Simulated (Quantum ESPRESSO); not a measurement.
# Bands by layer and vacuum level of bilayer GaS, part 6 of 7

How far below the vacuum do the levels of bilayer GaS lie, and where along the normal do they sit?

Quantum ESPRESSO 7.5; DFT, PBEsol, plane waves, ultrasoft GBRV pseudopotentials, scalar-relativistic (the session's first sound run).

So far, gap on the k-mesh (eV): step 3 (relaxation) 1.87; step 4 (self-consistent run) 1.84; step 7 (with spin–orbit coupling: self-consistent run) 1.84.

**8. With spin–orbit coupling: planar potential**

Level of this step: DFT, PBEsol, plane waves, norm-conserving PseudoDojo pseudopotentials, with spin-orbit coupling (Quantum ESPRESSO).

pp.x writes the bare plus Hartree potential and average.x takes its planar mean, whose flat part in the vacuum is the vacuum level.

File pp.in:

```
&inputpp
  prefix = 'pes'
  outdir = './tmp'
  filplot = 'v.dat'
  plot_num = 11
/
```

File average.in:

```
1
v.dat
1.0
400
3
3.779
```

Run with:

```console
$ OMP_NUM_THREADS=1 pp.x -in pp.in > pp.out
$ OMP_NUM_THREADS=1 average.x < average.in > average.out
```

What it wrote:

```text
[banner, memory and clock lines left out]
Program POST-PROC v.7.5 starts

          URL

     ./tmp/pes.save/

     IMPORTANT: XC functional enforced from input :
     Exchange-correlation= PBESOL
                           (   1   4  10   8   0   0   0)
     Any further DFT definition will be discarded
     Please, verify this is what you really want

     G-vector sticks info

     Calling punch_plot, plot_num =  11
     Writing data to file  v.dat
     Message from routine chdens:
     namelist plot not found or invalid, exiting
```

The job ended after 2 s (1 MPI rank of Arm Neoverse V1, shared host).

Numbers from this step:

- ionisation potential, upper face: 5.828 eV
- ionisation potential, lower face: 5.828 eV

From the valence-band maximum. Planar mean, electrostatic potential against z:

```
z (Å)  planar mean, electrostatic potential (eV)
    0                                       5.83
    1                                       5.83
    2                                       5.83
    3                                       5.83
    4                                       5.83
    5                                       5.82
    6                                       5.60
    7                                      0.749
    8                                      -9.98
    9                                      -6.63
   10                                       2.43
   11                                      -7.54
   12                                      -10.7
   13                                       1.84
   14                                       4.55
   15                                      -9.54
   16                                      -8.67
   17                                      0.263
   18                                      -1.14
   19                                      -8.32
   20                                      -7.39
   21                                       5.03
   22                                       5.79
   23                                       5.83
   24                                       5.83
   25                                       5.83
   26                                       5.83
   27                                       5.83
```

**9. With spin–orbit coupling**

Spin–orbit coupling splits and shifts levels of heavy atoms, so the bands are solved again with spinors.

File bands.in:

```
&control
  calculation = 'bands'
  prefix = 'pes'
  outdir = './tmp'
  pseudo_dir = './pp'
  verbosity = 'high'
/
&system
  ibrav = 0
  nat = 8
  ntyp = 2
  ecutwfc = 80.0
  ecutrho = 320.0
  occupations = 'smearing'
  nbnd = 98
  smearing = 'fd'
  degauss = 0.00147
  noncolin = .true.
  lspinorb = .true.
/
&electrons
  conv_thr = 4.8e-08
  mixing_beta = 0.3
  electron_maxstep = 120
  mixing_mode = 'local-TF'
  diago_full_acc = .true.
/
ATOMIC_SPECIES
S 32.0600 S.upf
Ga 69.7230 Ga.upf
CELL_PARAMETERS angstrom
 3.584999900 0.000000000 0.000000000
 -1.792499950 3.104699540 0.000000000
 0.000000000 0.000000000 27.400000080
ATOMIC_POSITIONS crystal
S 0.333333330 0.666666670 0.719914300
Ga 0.666666670 0.333333330 0.680746860
Ga 0.666666670 0.333333330 0.592277780
S 0.333333330 0.666666670 0.553255340
S 0.666666670 0.333333330 0.446744660
Ga 0.333333330 0.666666670 0.407722220
Ga 0.333333330 0.666666670 0.319253140
S 0.666666670 0.333333330 0.280085700
K_POINTS crystal
61
 0.33333333 0.33333333 0.00000000 1
 0.31666667 0.31666667 0.00000000 1
 0.30000000 0.30000000 0.00000000 1
 0.28333333 0.28333333 0.00000000 1
 0.26666667 0.26666667 0.00000000 1
 0.25000000 0.25000000 0.00000000 1
 ! [... 53 more points ...]
 0.34166667 0.31666667 0.00000000 1
 0.33333333 0.33333333 0.00000000 1
```

Run with:

```console
$ OMP_NUM_THREADS=1 mpirun -n 4 pw.x -nk 4 -in bands.in > bands.out
```

What it wrote:

```text
[banner, memory and clock lines left out]
Program PWSCF v.7.5 starts

          URL

     Atomic positions and unit cell read from directory:
     ./tmp/pes.save/

     Message from routine setup:
     using ibrav=0 with symmetry is DISCOURAGED, use correct ibrav instead

     G-vector sticks info

     bravais-lattice index     =            0
     lattice parameter (alat)  =       6.7747  a.u.
     unit-cell volume          =    2058.0499 (a.u.)^3
     number of atoms/cell      =            8
     number of atomic types    =            2
     number of electrons       =        76.00
     number of Kohn-Sham states=           98
     kinetic-energy cutoff     =      80.0000  Ry
     charge density cutoff     =     320.0000  Ry
     Exchange-correlation= PBESOL
                           (   1   4  10   8   0   0   0)
     Non magnetic calculation with spin-orbit

     celldm(1)=   6.774668  celldm(2)=   0.000000  celldm(3)=   0.000000
     celldm(4)=   0.000000  celldm(5)=   0.000000  celldm(6)=   0.000000

     crystal axes: (cart. coord. in units of alat)
               a(1) = (   1.000000   0.000000   0.000000 )
               a(2) = (  -0.500000   0.866025   0.000000 )
               a(3) = (   0.000000   0.000000   7.642957 )

     reciprocal axes: (cart. coord. in units 2 pi/alat)
               b(1) = (  1.000000  0.577351 -0.000000 )
               b(2) = (  0.000000  1.154701  0.000000 )
               b(3) = (  0.000000 -0.000000  0.130839 )

     PseudoPot. # 1 for S  read from file:
     ./pp/S.upf
     Pseudo is Norm-conserving + core correction, Zval =  6.0
     Generated using ONCVPSP code by D. R. Hamann
     Using radial grid of 1146 points, 10 beta functions with:
                l(1) =   0
                l(2) =   0
                l(3) =   1
[...]
PseudoPot. # 2 for Ga read from file:
     ./pp/Ga.upf
     Pseudo is Norm-conserving + core correction, Zval = 13.0
     Generated using ONCVPSP code by D. R. Hamann
     Using radial grid of 1902 points, 10 beta functions with:
[...]
l(9) =   2
               l(10) =   2

     atomic species   valence    mass     pseudopotential
     S                 6.00    32.06000     S ( 1.00)
     Ga               13.00    69.72300     Ga( 1.00)

     12 Sym. Ops., with inversion, found

                                    s                        frac. trans.

      isym =  1     identity

 cryst.   s( 1) = (     1          0          0      )
                  (     0          1          0      )
                  (     0          0          1      )

 cart.    s( 1) = (  1.0000000  0.0000000  0.0000000 )
                  (  0.0000000  1.0000000  0.0000000 )
[...]
isym =  2     180 deg rotation - cart. axis [1,0,0]

 cryst.   s( 2) = (     1          0          0      )
[...]
cryst.   s(11) = (     1          1          0      )
[...]
cart.    s(11) = (  0.5000000  0.8660258  0.0000000 )
[...]
isym = 12     inv. 180 deg rotation - cryst. axis [1,1,0]

 cryst.   s(12) = (     0         -1          0      )
[...]
cart.    s(12) = (  0.5000000 -0.8660258  0.0000000 )
                  ( -0.8660250 -0.5000000  0.0000000 )
                  (  0.0000000  0.0000000  1.0000000 )

   Cartesian axes

     site n.     atom                  positions (alat units)
         1        S      tau(   1) = (  -0.0000000   0.5773500   5.5022740  )
         2        Ga     tau(   2) = (   0.5000000   0.2886750   5.2029190  )
         3        Ga     tau(   3) = (   0.5000000   0.2886750   4.5267536  )
         4        S      tau(   4) = (  -0.0000000   0.5773500   4.2285068  )
         5        S      tau(   5) = (   0.5000000   0.2886750   3.4144502  )
         6        Ga     tau(   6) = (  -0.0000000   0.5773500   3.1162034  )
[...]
Crystallographic axes

     site n.     atom                  positions (cryst. coord.)
[...]
5        S      tau(   5) = (  0.6666667  0.3333333  0.4467447  )
         6        Ga     tau(   6) = (  0.3333333  0.6666667  0.4077222  )
         7        Ga     tau(   7) = (  0.3333333  0.6666667  0.3192531  )
         8        S      tau(   8) = (  0.6666667  0.3333333  0.2800857  )

     number of k points=    61  Fermi-Dirac smearing, width (Ry)=  0.0015
                       cart. coord. in units 2pi/alat
        k(    1) = (   0.3333333   0.5773505   0.0000000), wk =   0.0163934
        k(    2) = (   0.3166667   0.5484830   0.0000000), wk =   0.0163934
        k(    3) = (   0.3000000   0.5196155   0.0000000), wk =   0.0163934
[...]
cryst. coord.
[...]
k(   60) = (   0.3416667   0.3166667   0.0000000), wk =   0.0163934
        k(   61) = (   0.3333333   0.3333333   0.0000000), wk =   0.0163934

     Dense  grid:   199033 G-vectors     FFT dimensions: (  40,  40, 300)

     Dynamical RAM for                 wfc:      74.37 MB

     Dynamical RAM for     wfc (w. buffer):      74.37 MB

     Dynamical RAM for           str. fact:       6.07 MB

     Dynamical RAM for           local pot:       0.00 MB

     Dynamical RAM for          nlocal pot:     103.21 MB

     Dynamical RAM for                qrad:       7.52 MB

     Dynamical RAM for          rho,v,vnew:      80.39 MB

     Dynamical RAM for           G-vectors:      12.91 MB

     Dynamical RAM for          h,s,v(r/c):       1.76 MB

     Dynamical RAM for          <psi|beta>:       0.81 MB

     Dynamical RAM for                 psi:     148.75 MB

     Dynamical RAM for                hpsi:     148.75 MB

     Dynamical RAM for      wfcinit/wfcrot:     111.78 MB

     The potential is recalculated from file :
     ./tmp/pes.save/charge-density

     Starting wfcs are  104 randomized atomic wfcs

     Band Structure Calculation
     Davidson diagonalization with overlap

     Computing kpt #:     1  of    16 on this pool
     c_bands:  2 eigenvalues not converged

     Computing kpt #:     2  of    16 on this pool

     Computing kpt #:     3  of    16 on this pool

[...]
c_bands:  1 eigenvalues not converged

[...]
Computing kpt #:     8  of    16 on this pool

     Computing kpt #:     9  of    16 on this pool
```

It took 19 min on 4 MPI ranks.

The run was cut off at its time limit.

(Continued in part 7 of 7.)

[Logs are printed without paths, hosts, clocks, repeated set-up lines and the standing remarks that a program may print on its own settings, such as how far it seeks lower states.]

[Hosts, paths, dates, database ids (printed as entryN), source tags and the programs' standing remarks are cut or masked in the printed files.]

[Maps of the electrostatic potential energy from the unnamed code leave out the sawtooth potential of an applied field or a dipole correction, so their vacuum need not be flat; work functions include it.]
